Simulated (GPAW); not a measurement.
# Optical spectrum of HfB2, level by level

How far do the settings move the optical read-outs of HfB2?

Main program and level: GPAW 26.7.0; DFT, PBE, plane-wave PAW (GPAW data sets), scalar-relativistic, RPA, optical limit.

**1. Set-up**

The structure is hexagonal, space group P6/mmm (No. 191). The conventional cell has a = 3.140 Å, b = 3.140 Å, c = 3.480 Å, α = 90.00°, β = 90.00°, γ = 120.00°. Nearest to Hf lie 12 B at 2.51 Å. B has 3 B at 1.81 Å and 6 Hf at 2.51 Å nearest. Farther neighbours are not listed.

**2. Ground state**

First the ground state: is it a metal or has it a gap?

This step: DFT, PBE, plane-wave PAW (GPAW data sets), scalar-relativistic, ground state (GPAW 26.7.0).

The input, gs.py:

```python
from ase import Atoms
from ase.dft.bandgap import bandgap
from gpaw import GPAW, PW, FermiDirac

atoms = Atoms(['Hf', 'B', 'B'],
              cell=[[3.140000000010, 0.000000000000, 0.000000000000],
                    [-1.570000000005, 2.719319767892, 0.000000000000],
                    [0.000000000000, 0.000000000000, 3.480000000000]],
              scaled_positions=[[0.000000000000, 0.000000000000, 0.000000000000],
                                [0.666666666667, 0.333333333333, 0.500000000000],
                                [0.333333333333, 0.666666666667, 0.500000000000]],
              pbc=[True, True, True])
atoms.calc = GPAW(mode=PW(400), xc='PBE', kpts={'size': (9, 9, 7), 'gamma': True},
                  occupations=FermiDirac(0.05), maxiter=150, txt='gs.txt')
print('energy (eV)', atoms.get_potential_energy())
print('Fermi level (eV)', atoms.calc.get_fermi_level())
print('valence electrons', atoms.calc.get_number_of_electrons())
print('gap (eV)', bandgap(atoms.calc, output=None)[0])
print('direct gap (eV)', bandgap(atoms.calc, direct=True, output=None)[0])
atoms.calc.write('gs.gpw')
```

The run is started by

```console
$ OMP_NUM_THREADS=1 python gs.py
```

Numbers of over 12 decimals in the logs are rounded to 6 here.

Output:

```text
__  _  _
 | _ |_)|_||  |
 |__||  | ||/\| - 26.7.0

Versions:
  Python: 3.12.14
  ASE:    3.29.0
  Numpy:  2.5.5
  Scipy:  1.18.1
  Libxc:  7.0.0

Input parameters:
  mode=PW(ecut=400.0),
  kpts=MonkhorstPack(size=(9, 9, 7), gamma=True),
  maxiter=150,
  occupations=Occupations(name='fermi-dirac', width=0.05, fixmagmom=False),
  xc=XC(name='PBE')

Diagonalizing LCAO Hamiltonian
Converting LCAO to pw mode

         B  B

[...]
| band index |      eig [eV] | occ [0-2] |
|          0 |       -48.917 |     2.000 |
|          1 |       -18.000 |     2.000 |
|          2 |       -17.506 |     2.000 |
[...]
|         13 |        17.679 |     0.000 |
|         14 |        17.679 |     0.000 |

No gap
No difference between direct/indirect transitions

--- standard output ---
energy (eV) -23.883548
Fermi level (eV) 12.750339
valence electrons 18.0
gap (eV) 0.0
direct gap (eV) 0.0
[key lines of the parts left out:]
Converged in 8 steps
Free energy:     -23.885231
dipole moment: (-5.676645, -9.832237, -12.582626)  # |e|*Ang
```

Run time: 7.8 s. Hardware: 1 thread of Arm Neoverse V2, shared host; peak memory 0.13 GiB.

Read-outs, printed or worked out from the files:

| Item | Value |
| --- | --- |
| energy | -23.88 eV |
| Fermi energy | 12.75 eV |
| electrons | 18 |

There are states at the Fermi level within the smearing, so the occupations stay smeared and the carriers get a Drude term.

**3. Bands for the response**

At the fixed density, many empty bands are solved on the mesh of the response, since the spectrum sums over them.

This step: DFT, PBE, plane-wave PAW (GPAW data sets), scalar-relativistic, bands at fixed density (GPAW 26.7.0).

The input, nscf.py:

```python
from ase.dft.bandgap import bandgap
from gpaw import GPAW, FermiDirac

calc = GPAW('gs.gpw').fixed_density(kpts={'size': (18, 18, 18), 'gamma': True}, nbands=32, convergence={'bands': 26},
                                    occupations=FermiDirac(0.05), txt='nscf.txt')
print('gap (eV)', bandgap(calc, output=None)[0])
print('direct gap (eV)', bandgap(calc, direct=True, output=None)[0])
print('top band over the Fermi level (eV)', min(calc.get_eigenvalues(kpt=k)[25] for k in range(len(calc.get_ibz_k_points()))) - calc.get_fermi_level())
calc.write('full.gpw', mode='all')
```

The run is started by

```console
$ OMP_NUM_THREADS=1 python nscf.py
```

Output:

```text
Diagonalizing LCAO Hamiltonian
Converting LCAO to pw mode
convergence criteria:
- Maximum integral of absolute [eigenst]ate change: 4e-08 eV^2 / valence electron
maximum number of iterations: 150

SCF iterations
|iter     |      energy | eigst |  dens |
|iter:   1||             | +2.53 |       |
|iter:   2||             | +0.36 |       |
|iter:   3||             | -1.37 |       |
|iter:   4||             | -3.12 |       |
|iter:   5||             | -4.74 |       |
|iter:   6||             | -6.50 |       |
|iter:   7||             | -7.58c|       |
SCF steps: 7
  __  _  _
 | _ |_)|_||  |
 |__||  | ||/\| - 26.7.0

Versions:
  Python: 3.12.14
  ASE:    3.29.0
  Numpy:  2.5.5
  Scipy:  1.18.1
  Libxc:  7.0.0

Input parameters:
  mode=PW(ecut=400.0),
  convergence={'bands': 26},
  gpts=array([15, 15, 18]),
  kpts=MonkhorstPack(size=(18, 18, 18), gamma=True),
  maxiter=150,
  nbands=32,
  occupations=Occupations(name='fermi-dirac', width=0.05, fixmagmom=False),
  parallel={},
  xc=XC(name='PBE')

--- standard output ---
gap (eV) 0.0
direct gap (eV) 0.0
top band over the Fermi level (eV) 24.694931
```

Wall time 83 s (1 thread); peak memory 0.29 GiB.

**4. Dielectric function, RPA**

Local fields let the induced charge screen the field inside the cell, which as a rule lowers ε, most along directions where the density is uneven.

This step: DFT, PBE, plane-wave PAW (GPAW data sets), scalar-relativistic, RPA, optical limit (GPAW 26.7.0).

The input, df.py:

```python
from gpaw.response.df import DielectricFunction

df = DielectricFunction('full.gpw', frequencies={'type': 'nonlinear', 'domega0': 0.03, 'omega2': 8},
                        ecut=30,
                        eta=0.2,
                        nbands=26,
                        rate=0.1,
                        txt='df.txt')
for direction in ['x', 'z']:
    df.get_dielectric_function(xc='RPA', direction=direction, filename=f'df_{direction}.csv')
```

The run is started by

```console
$ OMP_NUM_THREADS=1 python df.py
```

Output:

```text
Using integrator: PointIntegrator
NonLinearFrequencyDescriptor(from 0.000 to 92.916 eV, 534 points)
Nonperiodic BCs:  [False False False]
Using integrator: PointIntegrator
NonLinearFrequencyDescriptor(from 0.000 to 92.916 eV, 534 points)
Nonperiodic BCs:  [False False False]
Using integrator: PointIntegrator

Calculating chi0 body with:
    Ground state adapter containing:
    Number of spins: 1
    Number of kpoints: 5832
    Number of irreducible kpoints: 370
    Number of completely occupied states: 8
    Number of partially occupied states: 10

[...]
Integral kind: spectral function wings

Calculating drude chi0 with:
    Number of frequency points:534
    Plasma frequency decay rate: 0.1 eV

    Ground state adapter containing:
    Number of spins: 1
    Number of kpoints: 5832
    Number of irreducible kpoints: 370
    Number of completely occupied states: 8
    Number of partially occupied states: 10

Symmetries of q_c:
    Direct symmetries (Uq -> q): 24
    Indirect symmetries (TUq -> q): 0
In total 24 allowed symmetries.

370 groups of equivalent kpoints. 93.655693% reduction.

Integral kind: intraband
Plasma frequency:
[[4.79-0.j 0.  +0.j 0.  +0.j]
 [0.  +0.j 4.79-0.j 0.  +0.j]
 [0.  +0.j 0.  +0.j 5.32+0.j]]
```

Run time: 18 s. Hardware: 1 thread; peak memory 0.24 GiB.

Numbers from this step:

```
main peak of the optical conductivity above 1 eV, first axis : 9.787 eV
```

The Im ε by photon energy; read off at these points:

```csv
photon energy (eV),E ∥ x,E ∥ z
0.5,51.6,48.0
1.0,24.7,28.4
1.5,21.5,19.3
2.0,16.2,18.9
2.5,16.4,17.7
3.0,12.0,12.2
3.5,10.00,11.3
4.0,10.3,12.3
4.5,8.03,10.2
5.0,7.88,7.63
5.5,8.03,6.91
6.0,7.38,6.58
6.5,7.08,6.24
7.0,6.68,6.22
7.5,6.88,7.01
8.0,7.15,7.50
8.5,7.51,7.31
9.0,7.95,7.18
9.5,7.18,6.17
10.0,6.90,6.40
10.5,5.80,5.64
11.0,5.63,5.74
11.5,4.18,4.32
12.0,3.29,2.93
12.5,2.70,2.37
13.0,2.27,2.02
13.5,2.12,1.71
14.0,1.86,1.53
14.5,1.65,1.38
```

**5. Fewer bands**

The geometry of step 4 again, with the band count changed.

How many empty bands does the window need?

df.py: that of step 4 with these lines changed.

```diff
@@ -5,6 +5,6 @@
                         eta=0.2,
-                        nbands=26,
+                        nbands=14,
                         rate=0.1,
                         txt='df.txt')
-for direction in ['x', 'z']:
+for direction in ['x']:
     df.get_dielectric_function(xc='RPA', direction=direction, filename=f'df_{direction}.csv')
```

The run is started by

```console
$ OMP_NUM_THREADS=1 python df.py
```

Output:

```text
Using integrator: PointIntegrator
NonLinearFrequencyDescriptor(from 0.000 to 71.584 eV, 508 points)
Nonperiodic BCs:  [False False False]
Using integrator: PointIntegrator
NonLinearFrequencyDescriptor(from 0.000 to 71.584 eV, 508 points)
Nonperiodic BCs:  [False False False]
Using integrator: PointIntegrator

Calculating chi0 body with:
    Ground state adapter containing:
    Number of spins: 1
    Number of kpoints: 5832
    Number of irreducible kpoints: 370
    Number of completely occupied states: 8
    Number of partially occupied states: 10

[...]
Integral kind: spectral function wings

Calculating drude chi0 with:
    Number of frequency points:508
    Plasma frequency decay rate: 0.1 eV

    Ground state adapter containing:
    Number of spins: 1
    Number of kpoints: 5832
    Number of irreducible kpoints: 370
    Number of completely occupied states: 8
    Number of partially occupied states: 10

Symmetries of q_c:
    Direct symmetries (Uq -> q): 24
    Indirect symmetries (TUq -> q): 0
In total 24 allowed symmetries.

370 groups of equivalent kpoints. 93.655693% reduction.

Integral kind: intraband
Plasma frequency:
[[4.79-0.j 0.  +0.j 0.  +0.j]
 [0.  +0.j 4.79-0.j 0.  +0.j]
 [0.  +0.j 0.  +0.j 5.32+0.j]]
```

The job ended after 11 s (1 thread; peak memory 0.24 GiB).

Read-outs, printed or worked out from the files:

| Item | Value |
| --- | --- |
| main peak of the optical conductivity above 1 eV, first axis | 8.871 eV |

The runs together. Table of Im ε by photon energy; read off at these points:

```csv
photon energy (eV),base run,fewer bands
0.5,51.6,51.6
1.0,24.7,24.7
1.5,21.5,21.5
2.0,16.2,16.2
2.5,16.4,16.3
3.0,12.0,12.0
3.5,10.00,9.98
4.0,10.3,10.3
4.5,8.03,8.01
5.0,7.88,7.85
5.5,8.03,8.00
6.0,7.38,7.35
6.5,7.08,7.04
7.0,6.68,6.63
7.5,6.88,6.78
8.0,7.15,6.98
8.5,7.51,7.16
9.0,7.95,7.33
9.5,7.18,6.39
10.0,6.90,5.82
10.5,5.80,4.48
11.0,5.63,3.55
11.5,4.18,2.36
12.0,3.29,-
12.5,2.70,-
13.0,2.27,-
13.5,2.12,-
14.0,1.86,-
14.5,1.65,-
```

The conductivity's main peak above 1 eV, at 9.79 eV before, now lies at 8.87 eV, at about the same cost with the bands' step included (this step alone took 11 s, against 18 s). The two runs hold different numbers of directions, so their times don't compare closely.

**6. Carrier damping, 0.4 eV**

The carriers' scattering rate is a typed number in the Drude term.

df.py: that of step 5 with these lines changed.

```diff
@@ -5,4 +5,4 @@
                         eta=0.2,
-                        nbands=14,
-                        rate=0.1,
+                        nbands=26,
+                        rate=0.4,
                         txt='df.txt')
```

The run is started by

```console
$ OMP_NUM_THREADS=1 python df.py
```

Output:

```text
Using integrator: PointIntegrator
NonLinearFrequencyDescriptor(from 0.000 to 92.916 eV, 534 points)
Nonperiodic BCs:  [False False False]
Using integrator: PointIntegrator
NonLinearFrequencyDescriptor(from 0.000 to 92.916 eV, 534 points)
Nonperiodic BCs:  [False False False]
Using integrator: PointIntegrator

Calculating chi0 body with:
    Ground state adapter containing:
    Number of spins: 1
    Number of kpoints: 5832
    Number of irreducible kpoints: 370
    Number of completely occupied states: 8
    Number of partially occupied states: 10

[...]
Integral kind: spectral function wings

Calculating drude chi0 with:
    Number of frequency points:534
    Plasma frequency decay rate: 0.4 eV

    Ground state adapter containing:
    Number of spins: 1
    Number of kpoints: 5832
    Number of irreducible kpoints: 370
    Number of completely occupied states: 8
    Number of partially occupied states: 10

Symmetries of q_c:
    Direct symmetries (Uq -> q): 24
    Indirect symmetries (TUq -> q): 0
In total 24 allowed symmetries.

370 groups of equivalent kpoints. 93.655693% reduction.

Integral kind: intraband
Plasma frequency:
[[4.79-0.j 0.  +0.j 0.  +0.j]
 [0.  +0.j 4.79-0.j 0.  +0.j]
 [0.  +0.j 0.  +0.j 5.32+0.j]]
```

Run time: 18 s. Hardware: 1 thread; peak memory 0.24 GiB.

Read-outs, printed or worked out from the files:

| Property | Result |
| --- | --- |
| main peak of the optical conductivity above 1 eV, first axis | 9.787 eV |

The runs together. Im ε against photon energy; read off at these points:

```csv
photon energy (eV),base run,"carrier damping, 0.4 eV"
0.5,51.6,-
1.0,24.7,-
1.5,21.5,24.9
2.0,16.2,17.8
2.5,16.4,17.2
3.0,12.0,12.5
3.5,10.00,10.3
4.0,10.3,10.5
4.5,8.03,8.18
5.0,7.88,7.98
5.5,8.03,8.11
6.0,7.38,7.44
6.5,7.08,7.13
7.0,6.68,6.72
7.5,6.88,6.91
8.0,7.15,7.18
8.5,7.51,7.54
9.0,7.95,7.97
9.5,7.18,7.19
10.0,6.90,6.92
10.5,5.80,5.81
11.0,5.63,5.64
11.5,4.18,4.19
12.0,3.29,3.29
12.5,2.70,2.70
13.0,2.27,2.27
13.5,2.12,2.13
14.0,1.86,1.86
14.5,1.65,1.66
```

The conductivity's main peak above 1 eV stays at 9.79 eV, at about the same cost with the bands' step included (this step alone took 18 s, against 18 s). The two runs hold different numbers of directions, so their times don't compare closely.

**7. ALDA kernel**

ALDA on top of RPA lets exchange and correlation respond too.

This step: DFT, PBE, plane-wave PAW (GPAW data sets), scalar-relativistic, linear-response TDDFT with the ALDA kernel, optical limit (GPAW 26.7.0).

The input, df.py:

```python
from gpaw.response.df import DielectricFunction

df = DielectricFunction('full.gpw', frequencies={'type': 'nonlinear', 'domega0': 0.03, 'omega2': 8},
                        ecut=30,
                        eta=0.2,
                        nbands=26,
                        rate=0.1,
                        txt='df.txt')
for direction in ['x']:
    df.get_dielectric_function(xc='ALDA', direction=direction, filename=f'df_{direction}.csv')
```

The run is started by

```console
$ OMP_NUM_THREADS=1 python df.py
```

Output:

```text
Using integrator: PointIntegrator
NonLinearFrequencyDescriptor(from 0.000 to 92.916 eV, 534 points)
Nonperiodic BCs:  [False False False]
Using integrator: PointIntegrator
NonLinearFrequencyDescriptor(from 0.000 to 92.916 eV, 534 points)
Nonperiodic BCs:  [False False False]
Using integrator: PointIntegrator

Calculating chi0 body with:
    Ground state adapter containing:
    Number of spins: 1
    Number of kpoints: 5832
    Number of irreducible kpoints: 370
    Number of completely occupied states: 8
    Number of partially occupied states: 10

[...]
Integral kind: spectral function wings

Calculating drude chi0 with:
    Number of frequency points:534
    Plasma frequency decay rate: 0.1 eV

    Ground state adapter containing:
    Number of spins: 1
    Number of kpoints: 5832
    Number of irreducible kpoints: 370
    Number of completely occupied states: 8
    Number of partially occupied states: 10

Symmetries of q_c:
    Direct symmetries (Uq -> q): 24
    Indirect symmetries (TUq -> q): 0
In total 24 allowed symmetries.

370 groups of equivalent kpoints. 93.655693% reduction.

Integral kind: intraband
Plasma frequency:
[[4.79-0.j 0.  +0.j 0.  +0.j]
 [0.  +0.j 4.79-0.j 0.  +0.j]
 [0.  +0.j 0.  +0.j 5.32+0.j]]
```

It took 18 s on 1 thread; peak memory 0.33 GiB.

(Part 1 of 2 ends here.)

[Machine, clock and banner lines and Python warnings are left out of the logs.]

[Logs are printed without paths, hosts, clocks, repeated set-up lines and the standing remarks that a program may print on its own settings, such as how far it seeks lower states.]

[Hosts, paths, dates, database ids (printed as entryN), source tags and the programs' standing remarks are cut or masked in the printed files.]
